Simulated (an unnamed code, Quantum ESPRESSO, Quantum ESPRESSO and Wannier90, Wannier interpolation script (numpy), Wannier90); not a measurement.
## CdAu: spin Hall conductivity from Wannier functions

How well does CdAu turn a charge current into a spin current?

Main program and level: Quantum ESPRESSO and Wannier90; PBE, plane waves, spinors with spin–orbit coupling; Wannier interpolation.

### 1. The starting structure

The structure is cubic, space group Pm-3m (No. 221). The conventional cell has a = 3.320 Å, b = 3.320 Å, c = 3.320 Å, α = 90.00°, β = 90.00°, γ = 90.00°. Cd has 8 Au at 2.88 Å nearest. Nearest to Au lie 8 Cd at 2.88 Å. Farther neighbours are not listed.

Coordinates:

```cif
data_structure
_symmetry_space_group_name_H-M 'P 1'
_symmetry_Int_Tables_number 1
_cell_length_a 3.3200
_cell_length_b 3.3200
_cell_length_c 3.3200
_cell_angle_alpha 90.000
_cell_angle_beta 90.000
_cell_angle_gamma 90.000
_cell_volume 36.59
loop_
_atom_site_label
_atom_site_type_symbol
_atom_site_fract_x
_atom_site_fract_y
_atom_site_fract_z
_atom_site_occupancy
Cd1 Cd 0.50000 0.50000 0.50000 1
Au2 Au 0.00000 0.00000 0.00000 1
```

The cell is taken from the Crystallography Open Database. 

### 2. Self-consistent run

Without spin–orbit coupling the spin Hall conductivity of a non-magnetic crystal vanishes, so the run uses two-component states. It also sets the energy scale for the windows of the Wannier step.

File scf.in:

```
&control
  calculation = 'scf', prefix = 'w', outdir = './tmp', pseudo_dir = './pseudo'
/
&system
  ibrav = 0, nat = 2, ntyp = 2
  ecutwfc = 87
  occupations = 'smearing', smearing = 'fd', degauss = 0.003675
  nbnd = 55
  noncolin = .true., lspinorb = .true.
/
&electrons
  conv_thr = 1e-09, mixing_beta = 0.4, mixing_mode = 'plain', electron_maxstep = 100
/
CELL_PARAMETERS angstrom
 3.32000000 0.00000000 0.00000000
 0.00000000 3.32000000 0.00000000
 0.00000000 0.00000000 3.32000000
ATOMIC_SPECIES
 Cd 1.0 Cd.upf
 Au 1.0 Au.upf
ATOMIC_POSITIONS crystal
 Cd 0.50000000 0.50000000 0.50000000
 Au 0.00000000 0.00000000 0.00000000
K_POINTS automatic
 6 6 6 0 0 0
```

On the command line:

```bash
$ OMP_NUM_THREADS=1 mpirun -n 2 pw.x -nk 2 -in scf.in > scf.out
```

Log:

```text
[excerpt: banner, timings and solver notes left out]
Program PWSCF v.7.5 starts
     bravais-lattice index     =            0
     lattice parameter (alat)  =       6.2739  a.u.
     unit-cell volume          =     246.9510 (a.u.)^3
     number of atoms/cell      =            2
     number of atomic types    =            2
     number of electrons       =        39.00
     number of Kohn-Sham states=           55
     kinetic-energy cutoff     =      87.0000  Ry
     charge density cutoff     =     348.0000  Ry
     scf convergence threshold =      1.0E-09
     mixing beta               =       0.4000
     number of iterations used =            8  plain     mixing
     Exchange-correlation= PBE
                           (   1   4   3   4   0   0   0)
     Non magnetic calculation with spin-orbit
     celldm(1)=   6.273891  celldm(2)=   0.000000  celldm(3)=   0.000000
     celldm(4)=   0.000000  celldm(5)=   0.000000  celldm(6)=   0.000000
     crystal axes: (cart. coord. in units of alat)
               a(1) = (   1.000000   0.000000   0.000000 )
               a(2) = (   0.000000   1.000000   0.000000 )
               a(3) = (   0.000000   0.000000   1.000000 )
     reciprocal axes: (cart. coord. in units 2 pi/alat)
               b(1) = (  1.000000  0.000000  0.000000 )
               b(2) = (  0.000000  1.000000  0.000000 )
               b(3) = (  0.000000  0.000000  1.000000 )
     PseudoPot. # 1 for Cd read from file:
     ./pseudo/Cd.upf
     Pseudo is Norm-conserving + core correction, Zval = 20.0
     Generated using ONCVPSP code by D. R. Hamann
     PseudoPot. # 2 for Au read from file:
     ./pseudo/Au.upf
     Pseudo is Norm-conserving + core correction, Zval = 19.0
     Generated using ONCVPSP code by D. R. Hamann
     atomic species   valence    mass     pseudopotential
     Cd               20.00     1.00000     Cd( 1.00)
     Au               19.00     1.00000     Au( 1.00)
     48 Sym. Ops., with inversion, found
   Cartesian axes
     site n.     atom                  positions (alat units)
         1        Cd     tau(   1) = (   0.5000000   0.5000000   0.5000000  )
         2        Au     tau(   2) = (   0.0000000   0.0000000   0.0000000  )
     number of k points=    20  Fermi-Dirac smearing, width (Ry)=  0.0037
                       cart. coord. in units 2pi/alat
        k(    1) = (   0.0000000   0.0000000   0.0000000), wk =   0.0046296
        k(    2) = (   0.0000000   0.0000000   0.1666667), wk =   0.0277778
[... cut ...]
   -43.5126 -43.5126 -43.5108 -43.5108 -34.3422 -34.3422 -34.3371 -34.3371
     9.1128   9.1128   9.2430   9.2430   9.6004   9.6004  10.1121  10.1121
    10.2755  10.2755  12.5529  12.5529  12.7630  12.7630  13.5365  13.5365
    14.8529  14.8529  15.2708  15.2708  18.0122  18.0122  18.9538  18.9538
    22.3581  22.3581  22.6775  22.6775  23.8709  23.8709  24.6316  24.6316
    28.0545  28.0545  28.5714  28.5714  38.9051  38.9358  38.9492
          k = 0.3333-0.5000-0.5000 (  3376 PWs)   bands (ev):
   -87.1727 -87.1727 -84.2285 -84.2285 -50.8527 -50.8527 -49.3335 -49.3335
   -43.5133 -43.5133 -43.5115 -43.5115 -34.3443 -34.3443 -34.3392 -34.3392
     9.1394   9.1394   9.2136   9.2136   9.5740   9.5740  10.1715  10.1715
    10.4149  10.4149  12.4786  12.4786  12.6929  12.6929  13.4017  13.4017
    15.1016  15.1016  15.4786  15.4786  19.6482  19.6482  20.1357  20.1357
    20.7247  20.7247  21.0102  21.0102  24.7397  24.7397  25.1234  25.1234
    26.2509  26.2509  26.4242  26.4242  40.3965  40.4201  40.4274
          k =-0.5000-0.5000-0.5000 (  3328 PWs)   bands (ev):
   -87.1726 -87.1726 -84.2279 -84.2279 -50.8532 -50.8532 -49.3336 -49.3336
   -43.5128 -43.5128 -43.5128 -43.5128 -34.3438 -34.3438 -34.3438 -34.3438
     9.2068   9.2068   9.2068   9.2068   9.5851   9.5851  10.4261  10.4261
    10.4261  10.4261  12.4200  12.4200  12.4200  12.4200  13.1866  13.1866
    15.4963  15.4963  15.4963  15.4963  20.5815  20.5815  20.9460  20.9460
    21.5766  21.5766  22.9800  22.9800  22.9800  22.9800  24.0431  24.0431
    24.0431  24.0431  24.0624  24.0624  43.8886  43.8889  44.0811
     the Fermi energy is    18.7119 ev
!    total energy              =    -646.03603933 Ry
     estimated scf accuracy    <          4.2E-10 Ry
     smearing contrib. (-TS)   =      -0.00076123 Ry
     internal energy E=F+TS    =    -646.03527809 Ry
     The total energy is F=E-TS. E is the sum of the following terms:
     one-electron contribution =    -248.46748615 Ry
     hartree contribution      =     142.93467782 Ry
     xc contribution           =     -99.20458355 Ry
     ewald contribution        =    -441.29788621 Ry
     convergence has been achieved in   9 iterations
     XML data file, charge density, pseudopotentials, collected wavefunctions
     Called by init_run:
     Called by electrons:
     Called by c_bands:
     Called by *egterg:
     Called by h_psi:
                                        0.00s GPU  (     413 calls)
     General routines
     Parallel routines
=------------------------------------------------------------------------------=
   JOB DONE.
=------------------------------------------------------------------------------=
=------------------------------------------------------------------------------=
   JOB DONE.
=------------------------------------------------------------------------------=
```

Run time: 59 s. Hardware: 2 MPI ranks of Arm Neoverse V1, shared host; 2 min of CPU time.

Read from the output:

```
Fermi energy : 18.71 eV
```

The run, held to time reversal, converged; its Fermi energy lies at 18.71 eV on this program's zero.

### 3. Reference path

A path that lies mostly off the mesh serves as the test of the interpolation.

File bands.in:

```
&control
  calculation = 'bands', prefix = 'w', outdir = './tmp', pseudo_dir = './pseudo', verbosity = 'low'
/
&system
  ibrav = 0, nat = 2, ntyp = 2
  ecutwfc = 87
  occupations = 'smearing', smearing = 'fd', degauss = 0.003675
  nbnd = 55
  noncolin = .true., lspinorb = .true.
/
&electrons
  conv_thr = 1e-09, mixing_beta = 0.4, mixing_mode = 'plain', electron_maxstep = 100, diago_full_acc = .true.
/
CELL_PARAMETERS angstrom
 3.32000000 0.00000000 0.00000000
 0.00000000 3.32000000 0.00000000
 0.00000000 0.00000000 3.32000000
ATOMIC_SPECIES
 Cd 1.0 Cd.upf
 Au 1.0 Au.upf
ATOMIC_POSITIONS crystal
 Cd 0.50000000 0.50000000 0.50000000
 Au 0.00000000 0.00000000 0.00000000
K_POINTS crystal_b
6
 0.00000000 0.00000000 0.00000000 10
 0.00000000 0.50000000 0.00000000 10
 0.50000000 0.50000000 0.00000000 10
 0.00000000 0.00000000 0.00000000 10
 0.50000000 0.50000000 0.50000000 10
 0.00000000 0.50000000 0.00000000 10
```

On the command line:

```bash
$ OMP_NUM_THREADS=1 mpirun -n 2 pw.x -nk 2 -in bands.in > bands.out
```

Log:

```text
[excerpt: banner, timings and solver notes left out]
[banner, memory and clock lines left out]
     bravais-lattice index     =            0
     lattice parameter (alat)  =       6.2739  a.u.
     unit-cell volume          =     246.9510 (a.u.)^3
     number of atoms/cell      =            2
     number of atomic types    =            2
     number of electrons       =        39.00
     number of Kohn-Sham states=           55
     kinetic-energy cutoff     =      87.0000  Ry
     charge density cutoff     =     348.0000  Ry
     Exchange-correlation= PBE
[...]
-87.1732 -87.1732 -84.2296 -84.2296 -50.8487 -50.8487 -49.3308 -49.3308
   -43.5115 -43.5115 -43.5045 -43.5045 -34.3382 -34.3382 -34.3172 -34.3172
     9.2310   9.2310   9.3553   9.3553   9.9350   9.9350   9.9400   9.9400
    10.2005  10.2005  11.7202  11.7202  12.8299  12.8299  13.4852  13.4852
    13.7638  13.7638  14.3146  14.3146  15.0177  15.0177  16.1497  16.1497
    28.1836  28.1836  29.3268  29.3268  29.6447  29.6447  29.7201  29.7201
    29.8233  29.8233  30.0082  30.0082  30.1200  30.1200  33.1117
     XML data file, pseudopotentials, collected wavefunctions
                                        0.00s GPU  (    1073 calls)
                                        0.00s GPU  (    1073 calls)
```

Elapsed: 2 min, on 2 MPI ranks.

### 4. States on the Wannier mesh

This interface needs every point of a uniform mesh, without symmetry, and many empty states for the outer window.

File nscf.in:

```
&control
  calculation = 'nscf', prefix = 'w', outdir = './tmp', pseudo_dir = './pseudo', verbosity = 'low'
/
&system
  ibrav = 0, nat = 2, ntyp = 2
  ecutwfc = 87
  occupations = 'smearing', smearing = 'fd', degauss = 0.003675
  nbnd = 90
  noncolin = .true., lspinorb = .true.
  nosym = .true., noinv = .true.
/
&electrons
  conv_thr = 1e-09, mixing_beta = 0.4, mixing_mode = 'plain', electron_maxstep = 100, diago_full_acc = .true.
/
CELL_PARAMETERS angstrom
 3.32000000 0.00000000 0.00000000
 0.00000000 3.32000000 0.00000000
 0.00000000 0.00000000 3.32000000
ATOMIC_SPECIES
 Cd 1.0 Cd.upf
 Au 1.0 Au.upf
ATOMIC_POSITIONS crystal
 Cd 0.50000000 0.50000000 0.50000000
 Au 0.00000000 0.00000000 0.00000000
K_POINTS crystal
64
 0.0000000000 0.0000000000 0.0000000000 0.01562500
 0.0000000000 0.0000000000 0.2500000000 0.01562500
 0.0000000000 0.0000000000 0.5000000000 0.01562500
 ... (the rest of the uniform mesh)
```

On the command line:

```bash
$ OMP_NUM_THREADS=1 mpirun -n 2 pw.x -nk 2 -in nscf.in > nscf.out
```

Log:

```text
[excerpt: banner, timings and solver notes left out]
[banner, memory and clock lines left out]
     bravais-lattice index     =            0
     lattice parameter (alat)  =       6.2739  a.u.
     unit-cell volume          =     246.9510 (a.u.)^3
     number of atoms/cell      =            2
     number of atomic types    =            2
     number of electrons       =        39.00
     number of Kohn-Sham states=           90
     kinetic-energy cutoff     =      87.0000  Ry
     charge density cutoff     =     348.0000  Ry
[...]
37.0290  37.0290  39.4713  39.4713  41.8477  41.8477  42.3611  42.3611
    42.6979  42.6979  42.8615  42.8615  43.5521  43.5521  45.2570  45.2570
    48.7033  48.7033  48.8830  48.8830  52.4894  52.4894  52.8729  52.8729
    53.8513  53.8513  54.2306  54.2306  55.0399  55.0399  55.6033  55.6033
    56.6373  56.6373
     the Fermi energy is    19.0763 ev
     (compare with:    18.7119 eV, computed in scf)
     XML data file, pseudopotentials, collected wavefunctions
                                        0.00s GPU  (    1564 calls)
                                        0.00s GPU  (    1564 calls)
```

It took 5.8 min on 2 MPI ranks.

### 5. The interface to Wannier90

Overlaps between neighbouring points give spreads and the position operator; the spin matrices serve the spin current.

File pw2wan.in:

```
&inputpp
  outdir = './tmp', prefix = 'w', seedname = 'w'
  write_mmn = .true., write_amn = .true., write_spn = .true., spn_formatted = .true.
/
```

On the command line:

```bash
$ OMP_NUM_THREADS=1 mpirun -n 2 pw2wannier90.x -in pw2wan.in > pw2wannier90.out
```

Log:

```text
[excerpt: banner, timings and solver notes left out]
[banner, memory and clock lines left out]
     Reading nscf_save data
     ./tmp/w.save/
     IMPORTANT: XC functional enforced from input :
     Exchange-correlation= PBE
                           (   1   4   3   4   0   0   0)
     Any further DFT definition will be discarded
     Please, verify this is what you really want
     Reading collected, re-writing distributed wavefunctions
      Spin CASE ( non-collinear )
  Wannier mode is: standalone
  -----------------
  *** Reading nnkp
  -----------------
[...]
0.500000    0.500000    0.500000  1  1  1    1.000000
[... cut ...]
  *** Compute  A projections
  Number of local k points =       64
  AMN calculated
  ---------------
  *** Compute  M
  ---------------
  Number of local k points =       64
  MMN calculated
  ------------------
  *** Compute  Spin
  ------------------
  Number of local k points =       64
  SPIN calculated
  *** Orbital terms are not computed
  *** SHC terms are not computed
  ----------------
  *** Write bands
  ----------------
  *** Plot info is not printed
  *** Parity info is not printed
  ------------
  *** Stop pp
  ------------
     Internal routines:
     Internal routines:
```

It took 59 s on 2 MPI ranks; 2 min of CPU time.

### 6. A changed input

This run tests a mistake that is easy to make.

File w.win:

```
num_wann = 36
num_bands = 74
exclude_bands = 1-16
dis_win_max = 53.61
dis_froz_max = 21.71
dis_num_iter = 200
dis_conv_tol = 1e-7
dis_mix_ratio = 0.8
num_iter = 200
conv_tol = 1e-6
conv_window = 4
num_print_cycles = 50
guiding_centres = true
spinors = true
spn_formatted = true
write_u_matrices = true
dis_froz_maximum = 20
begin projections
f=0.500000,0.500000,0.500000:s;p;d
f=0.000000,0.000000,0.000000:s;p;d
end projections
begin unit_cell_cart
ang
 3.32000000 0.00000000 0.00000000
 0.00000000 3.32000000 0.00000000
 0.00000000 0.00000000 3.32000000
end unit_cell_cart
begin atoms_frac
Cd 0.50000000 0.50000000 0.50000000
Au 0.00000000 0.00000000 0.00000000
end atoms_frac
mp_grid = 4 4 4
begin kpoints
 0.0000000000 0.0000000000 0.0000000000
 0.0000000000 0.0000000000 0.2500000000
 0.0000000000 0.0000000000 0.5000000000
 ... (the rest of the uniform mesh)
end kpoints
```

On the command line:

```bash
$ OMP_NUM_THREADS=1 wannier90.x w > wannier90_bad.out
```

Log:

```text
[excerpt: banners, tables of k-points and intermediate centres left out]
The following section of file w.win contained unrecognised keywords
 dis_froz_maximum = 20
 Exiting.......
 Unrecognised keyword(s) in input file, see also output file
 (rank: 0)
```

The program refused the input before any cycle.

The program's message: “Unrecognised keyword(s) in input file, see also output file”

A key was misspelt on purpose.

Wannier90 stops at any keyword that it doesn't know. The line has to be spelt as in its list of keywords or removed.

### 7. Subspace and localisation

Wannier90 first disentangles the subspace, then fixes the gauge.

w.win, as its differences from that of step 6:

```diff
@@ -16,3 +16,2 @@
 write_u_matrices = true
-dis_froz_maximum = 20
 begin projections
```

On the command line:

```bash
$ OMP_NUM_THREADS=1 mpirun -n 2 wannier90.x w > wannier90.out
```

Log:

```text
[excerpt: banners, tables of k-points and intermediate centres left out]
                                    SYSTEM
                                    ------
                              Lattice Vectors (Ang)
                    a_1     3.320000   0.000000   0.000000
                    a_2     0.000000   3.320000   0.000000
                    a_3     0.000000   0.000000   3.320000
                   Unit Cell Volume:      36.59437  (Ang^3)
                        Reciprocal-Space Vectors (Ang^-1)
                    b_1     1.892526   0.000000   0.000000
                    b_2     0.000000   1.892526   0.000000
                    b_3     0.000000   0.000000   1.892526
 *----------------------------------------------------------------------------*
 |   Site       Fractional Coordinate          Cartesian Coordinate (Ang)     |
 +----------------------------------------------------------------------------+
 | cd   1   0.50000   0.50000   0.50000   |    1.66000   1.66000   1.66000    |
 | au   1   0.00000   0.00000   0.00000   |    0.00000   0.00000   0.00000    |
 *----------------------------------------------------------------------------*
                                ------------
                                K-POINT GRID
                                ------------
             Grid size =  4 x  4 x  4      Total points =   64
 *---------------------------------- MAIN ------------------------------------*
 |  Number of Wannier Functions               :                36             |
 |  Number of Objective Wannier Functions     :                36             |
 |  Number of input Bloch states              :                74             |
[... cut ...]
  WF centre and spread    4  (  1.681947,  1.653244,  0.991254 )     1.00197129
  WF centre and spread    5  (  2.325795,  1.667569,  1.660413 )     1.00147343
  WF centre and spread    6  (  0.980682,  1.659277,  1.672988 )     1.01798635
  WF centre and spread    7  (  1.665695,  0.995106,  1.660933 )     1.00135470
  WF centre and spread    8  (  1.682181,  2.340824,  1.669342 )     1.01914764
  WF centre and spread    9  (  1.649749,  2.324090,  1.659366 )     1.00016575
  WF centre and spread   10  (  2.293701,  1.607773,  1.650290 )     0.97933544
  WF centre and spread   11  (  1.660687,  1.660003,  1.659983 )     0.52721112
  WF centre and spread   12  (  1.628873,  1.659732,  1.659335 )     0.53608299
  WF centre and spread   13  (  1.659999,  1.659157,  1.659998 )     0.52730010
  WF centre and spread   14  (  1.659871,  1.674018,  1.657350 )     0.52910995
  WF centre and spread   15  (  0.996902,  1.652485,  1.659936 )     0.99846815
  WF centre and spread   16  (  1.638222,  1.017904,  1.656964 )     0.98138196
  WF centre and spread   17  (  1.662553,  1.660143,  1.660026 )     0.52741368
  WF centre and spread   18  (  1.664905,  1.688368,  1.660382 )     0.53487807
  WF centre and spread   19  (  0.001419, -0.750504, -0.002419 )     1.06098818
  WF centre and spread   20  ( -0.750365, -0.002284,  0.000461 )     1.05967336
  WF centre and spread   21  (  0.001036, -0.001846,  0.750610 )     1.05596636
  WF centre and spread   22  ( -0.000441,  0.000088, -0.750766 )     1.05897787
  WF centre and spread   23  ( -0.750835, -0.001253,  0.000956 )     1.05894865
  WF centre and spread   24  (  0.750988,  0.001867, -0.000291 )     1.05819918
  WF centre and spread   25  ( -0.001019,  0.751171,  0.001994 )     1.05908155
  WF centre and spread   26  ( -0.001830,  0.750875,  0.000102 )     1.06012124
  WF centre and spread   27  ( -0.001060,  0.001925, -0.750734 )     1.06201241
  WF centre and spread   28  (  0.000468, -0.000197,  0.750628 )     1.05929979
  WF centre and spread   29  (  0.000010,  0.000015,  0.000057 )     0.77572825
  WF centre and spread   30  ( -0.000047,  0.000002, -0.000160 )     0.77568900
  WF centre and spread   31  ( -0.000008,  0.000081,  0.000373 )     0.77576571
  WF centre and spread   32  (  0.000016, -0.000002, -0.000073 )     0.77576221
  WF centre and spread   33  (  0.750692,  0.001146, -0.001111 )     1.06051947
  WF centre and spread   34  (  0.001984, -0.750657,  0.000017 )     1.05921927
  WF centre and spread   35  ( -0.000299,  0.000013, -0.000008 )     0.77586746
  WF centre and spread   36  (  0.000012,  0.000404, -0.000006 )     0.77571461
  Sum of centres and spreads ( 29.877525, 29.883229, 29.879336 )    32.54918268
         Spreads (Ang^2)       Omega I      =    26.359161732
        ================       Omega D      =     0.005537030
                               Omega OD     =     6.184483922
    Final Spread (Ang^2)       Omega Total  =    32.549182685
 Writing checkpoint file w.chk... done
 *---------------------------------------------------------------------------*
 |                               PLOTTING                                    |
 *---------------------------------------------------------------------------*
 *===========================================================================*
 *===========================================================================*
 All done: wannier90 exiting
```

Read from the output:

```
gauge-invariant spread : 26.36 Å²
diagonal spread        : 0.005537 Å²
off-diagonal spread    : 6.184 Å²
total spread           : 32.55 Å²
```

[end of part 1 of 2]

[Logs and program files are shortened in this print: banners, set-up blocks, solver, clock and traceback lines can be left out without a mark of their own.]

[Logs are printed without paths, hosts, clocks, repeated set-up lines and the standing remarks that a program may print on its own settings, such as how far it seeks lower states.]

[Hosts, paths, dates, database ids (printed as entryN), source tags and the programs' standing remarks are cut or masked in the printed files.]

[Where a cell is said to come from a database of computed structures, the database is the Materials Project.]

[Lattice constants of own cells that a recipe calls measured were typed without a cited source.]
